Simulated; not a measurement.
**BaTiO3 (Pm-3m): G0W0 on DFT+U starts**

Wanted: the sensitivity of G0W0 for BaTiO3 (Pm-3m) to the U on Ti d.

Program: an electronic-structure code. Level of theory: G0W0 on a series of starts, plane waves, PAW. Results are calculated unless marked as measured.

**The experiments to reproduce.**

- Gap 3.28 eV: optical gap from first-derivative diffuse reflectance spectrum; UV-vis diffuse reflectance; powder (commercial cubic reference powder, crystallite size 31.8 nm) (“Influence of Rapid Heat Treatment on the Photocatalytic Activity and Stability of Barium Titanates Against a Broad Range of Pollutants”, 2024, pmc:11596716).

- Gap 3.2 eV: optical gap from first-derivative diffuse reflectance spectrum; UV-vis diffuse reflectance; powder (“Influence of Rapid Heat Treatment on the Photocatalytic Activity and Stability of Barium Titanates Against a Broad Range of Pollutants”, 2024, pmc:11596716).

Report form: the programs' logs are mostly left out.

**1. Set-up**

Symmetry: Pm-3m, No. 221, cubic system. Conventional cell: a = 4.006 Å, b = 4.006 Å, c = 4.006 Å, α = 90.00°, β = 90.00°, γ = 90.00°. Nearest to Ba lie 12 O at 2.83 Å. Ti has 6 O at 2.00 Å nearest. Nearest to O lie 2 Ti at 2.00 Å and 4 Ba at 2.83 Å. Farther neighbours and most contacts between anions are not listed.

The cell and positions come from the Crystallography Open Database and are kept as given unless a step says otherwise. Spin-orbit coupling is left out unless a step names it.

**2. Start PBE**

Now the one-shot GW correction: screening in the RPA, then the self-energy of the levels asked for. This step takes PAW set soft_1 files.

This step: G0W0 on PBE, plane waves, PAW; PAW set soft_1.

File input.yaml:

```yaml
crystal:
  lattice:
    - [4.006, 0.0, 0.0]
    - [0.0, 4.006, 0.0]
    - [0.0, 0.0, 4.006]
  atoms:
    - { symbol: Ba, position: [0.5, 0.5, 0.5] }
    - { symbol: Ti, position: [0.0, 0.0, 0.0] }
    - { symbol: O, position: [0.5, 0.0, 0.0] }
    - { symbol: O, position: [0.0, 0.5, 0.0] }
    - { symbol: O, position: [0.0, 0.0, 0.5] }
kpoints:
  mp_grid: { grid: [4, 4, 4] }
hamiltonian:
  xc: pbe
  pseudopotentials: { kind: paw, paw: { folder: soft_1 } }
scf:
  occupations: { method: fixed }
gw:
  n_empty_bands: 268
  ecut_chi: 150.0
  qp_bands: [v2, c2]
  qp_kpoints: band_edges
  screening: { model: contour_deformation }
```

Launch:

```sh
$ dft run input.yaml --threads 3 --pin off --max-ram 92160MiB --backend cuda --events-out ev --progress --plain --runs-dir out --devices 1 --max-vram 13GiB
```

Elapsed: 8.5 s, on 1 × NVIDIA H100 80GB HBM3 (shared by 6 runs) with 3 threads of AMD EPYC 7R13 (Zen 3), shared host; peak memory 1.2 GiB; 9.8 s of CPU time.

This step gave:

| Quantity | Value |
| --- | --- |
| bands summed | 288 |
| RPA ε∞ on this mesh (eigenvalues) | 7.004, 7.004, 7.004 |
| plane waves in the screening matrix | 257 |
| q-points in the mesh | 64 |
| G0W0 gap on the mesh | 3.155 eV |
| k of the valence top | -0.5, -0.5, -0.5 |
| k of the conduction bottom | 0, 0, 0 |
| starting gap on the mesh | 1.791 eV |
| Z at the valence top | 0.7054 |
| Z at the conduction bottom | 0.7253 |
| least direct G0W0 gap on the computed points | 3.268 eV |

The gap on the mesh goes from 1.79 eV to 3.16 eV, a correction of +1.36 eV. Between the two edge states, bare exchange in place of the xc potential would open the gap by 12.73 eV, and correlation takes back 11.37 eV.

**3. Start PBE+U(Ti-d,2)**

A Hubbard term shifts the chosen shell in the start, and with it the screening and the orbitals.

This step: G0W0 on PBE+U, plane waves, PAW; PAW set soft_1.

Changes to input.yaml since step 2:

```diff
@@ -15,2 +15,5 @@
   xc: pbe
+  hubbard:
+    projectors: ortho-atomic
+    sites: [{ species: Ti, l: d, u_eff: 2.0 }]
   pseudopotentials: { kind: paw, paw: { folder: soft_1 } }
```

It took 10 s on 1 × NVIDIA H100 80GB HBM3 (shared by 6 runs) with 3 threads; peak memory 1.2 GiB; 13 s of CPU time.

This step gave:

```
bands summed                                 : 288
RPA ε∞ on this mesh (eigenvalues)            : 6.535, 6.535, 6.535
plane waves in the screening matrix          : 257
q-points in the mesh                         : 64
G0W0 gap on the mesh                         : 3.031 eV
k of the valence top                         : -0.5, -0.5, -0.5
k of the conduction bottom                   : 0, 0, 0
starting gap on the mesh                     : 1.999 eV
Z at the valence top                         : 0.7121
Z at the conduction bottom                   : 0.7262
least direct G0W0 gap on the computed points : 3.160 eV
```

Against the run with 4×4×4 mesh, 268 empty bands, screening to 150 eV, PAW set soft_1 files on PBE, the gap moves by −0.12 eV, while the start moved by +0.21 eV.

**4. Start PBE+U(Ti-d,3)**

Changes to input.yaml since step 3:

```diff
@@ -17,3 +17,3 @@
     projectors: ortho-atomic
-    sites: [{ species: Ti, l: d, u_eff: 2.0 }]
+    sites: [{ species: Ti, l: d, u_eff: 3.0 }]
   pseudopotentials: { kind: paw, paw: { folder: soft_1 } }
```

Wall time 11 s (1 × NVIDIA H100 80GB HBM3 (shared by 6 runs) with 3 threads); peak memory 1.2 GiB; 11 s of CPU time.

Numbers from this step:

```
bands summed                                 : 288
RPA ε∞ on this mesh (eigenvalues)            : 6.332, 6.332, 6.332
plane waves in the screening matrix          : 257
G0W0 gap on the mesh                         : 2.965 eV
k of the valence top                         : -0.5, -0.5, -0.5
k of the conduction bottom                   : 0, 0, 0
starting gap on the mesh                     : 2.115 eV
least direct G0W0 gap on the computed points : 3.103 eV
```

Against the run with 4×4×4 mesh, 268 empty bands, screening to 150 eV, PAW set soft_1 files on PBE+U(Ti-d,2), the gap moves by −0.07 eV, while the start moved by +0.12 eV.

**5. Start PBE+U(Ti-d,10)**

Changes to input.yaml since step 4:

```diff
@@ -17,3 +17,3 @@
     projectors: ortho-atomic
-    sites: [{ species: Ti, l: d, u_eff: 3.0 }]
+    sites: [{ species: Ti, l: d, u_eff: 10.0 }]
   pseudopotentials: { kind: paw, paw: { folder: soft_1 } }
```

Wall time 10 s (1 × NVIDIA H100 80GB HBM3 (shared by 6 runs) with 3 threads); peak memory 1.2 GiB; 13 s of CPU time.

Numbers from this step:

```yaml
bands_summed: 288
rpa_eps_infinity_on_this_mesh_eigenvalues: 5.393, 5.393, 5.393
plane_waves_in_the_screening_matrix: 257
g0w0_gap_on_the_mesh: 2.598 eV
k_of_the_valence_top: -0.5, -0.5, -0.5
k_of_the_conduction_bottom: 0, 0, 0.25
starting_gap_on_the_mesh: 3.110 eV
least_direct_g0w0_gap_on_the_computed_points: 3.177 eV
```

Against the run with 4×4×4 mesh, 268 empty bands, screening to 150 eV, PAW set soft_1 files on PBE+U(Ti-d,3), the gap moves by −0.37 eV, while the start moved by +0.99 eV.

**6. The series**

All with 4×4×4 mesh, 268 empty bands, screening to 150 eV, PAW set soft_1 files. Times are wall times on 1 × NVIDIA H100 80GB HBM3 (shared by 6 runs) with 3 threads of AMD EPYC 7R13 (Zen 3), shared host, good to a factor of about two.

```csv
U on Ti d (eV),starting gap (eV),G0W0 gap (eV),shift (eV),mean RPA ε∞,time
0,1.79,3.16,+1.36,7.00,8.5 s
2,2.00,3.03,+1.03,6.53,10 s
3,2.12,2.97,+0.85,6.33,11 s
10,3.11,2.60,−0.51,5.39,10 s
```

**7. What came out**

```json
{"PBE": "start 1.79 eV, G0W0 3.16 eV", "PBE+U(Ti-d,2)": "start 2.00 eV, G0W0 3.03 eV", "PBE+U(Ti-d,3)": "start 2.12 eV, G0W0 2.97 eV", "PBE+U(Ti-d,10)": "start 3.11 eV, G0W0 2.60 eV", "known limits": "not at the basis limit; no spin-orbit coupling; coarse k mesh"}
```

**Reading.** From 0 to 10 eV the starting gap changes by +1.32 eV and the G0W0 gap by −0.56 eV, while the mean ε∞ goes from 7.00 to 5.39. Against experiment, by G0W0@PBE: the gap of 3.16 eV lies −0.12 eV from the measured 3.28 eV (optical, 2024); the gap of 3.16 eV lies −0.04 eV from the measured 3.2 eV (optical, 2024). An exciton line or allowed optical edge lies below the quasiparticle gap by the binding energy; a forbidden edge can push the onset above it. The fundamental gap at the top of the series is 2.60 eV. These are gaps on a coarse mesh. The calculation has static nuclei and no excitons; a measured gap holds zero-point and thermal motion, which mostly lowers it. Bands and cutoff are finite, so the gap is not at the basis limit. The miss can reach some tenths of an eV and take either sign; the mesh is an error of its own. The 4×4×4 mesh is coarse for this cell (its supercell is 16 Å along the shortest edge). The RPA ε∞ on it, from the PBE start, is 7.00; such meshes misread the long-range screening, most where the gap is narrow. This is the ideal cubic cell; many perovskites, halides above all, are cubic only on average, and local tilts or off-centring can widen the gap. The many-body steps are scalar-relativistic: spin-orbit coupling is not in them.

[Paths, hosts, dates, memory and timing lines, banners, echoed tables and standing remarks are left out of the program output.]

[Logs are printed without paths, hosts, clocks, repeated set-up lines and the standing remarks that a program may print on its own settings, such as how far it seeks lower states.]

[Runs of the session that timed out or met a known fault of the program may be left out.]

[Cells called generated may have been cut or substituted from an entry of the Crystallography Open Database or the Materials Project.]

[Hosts, paths, dates, database ids (printed as entryN), source tags and the programs' standing remarks are cut or masked in the printed files.]
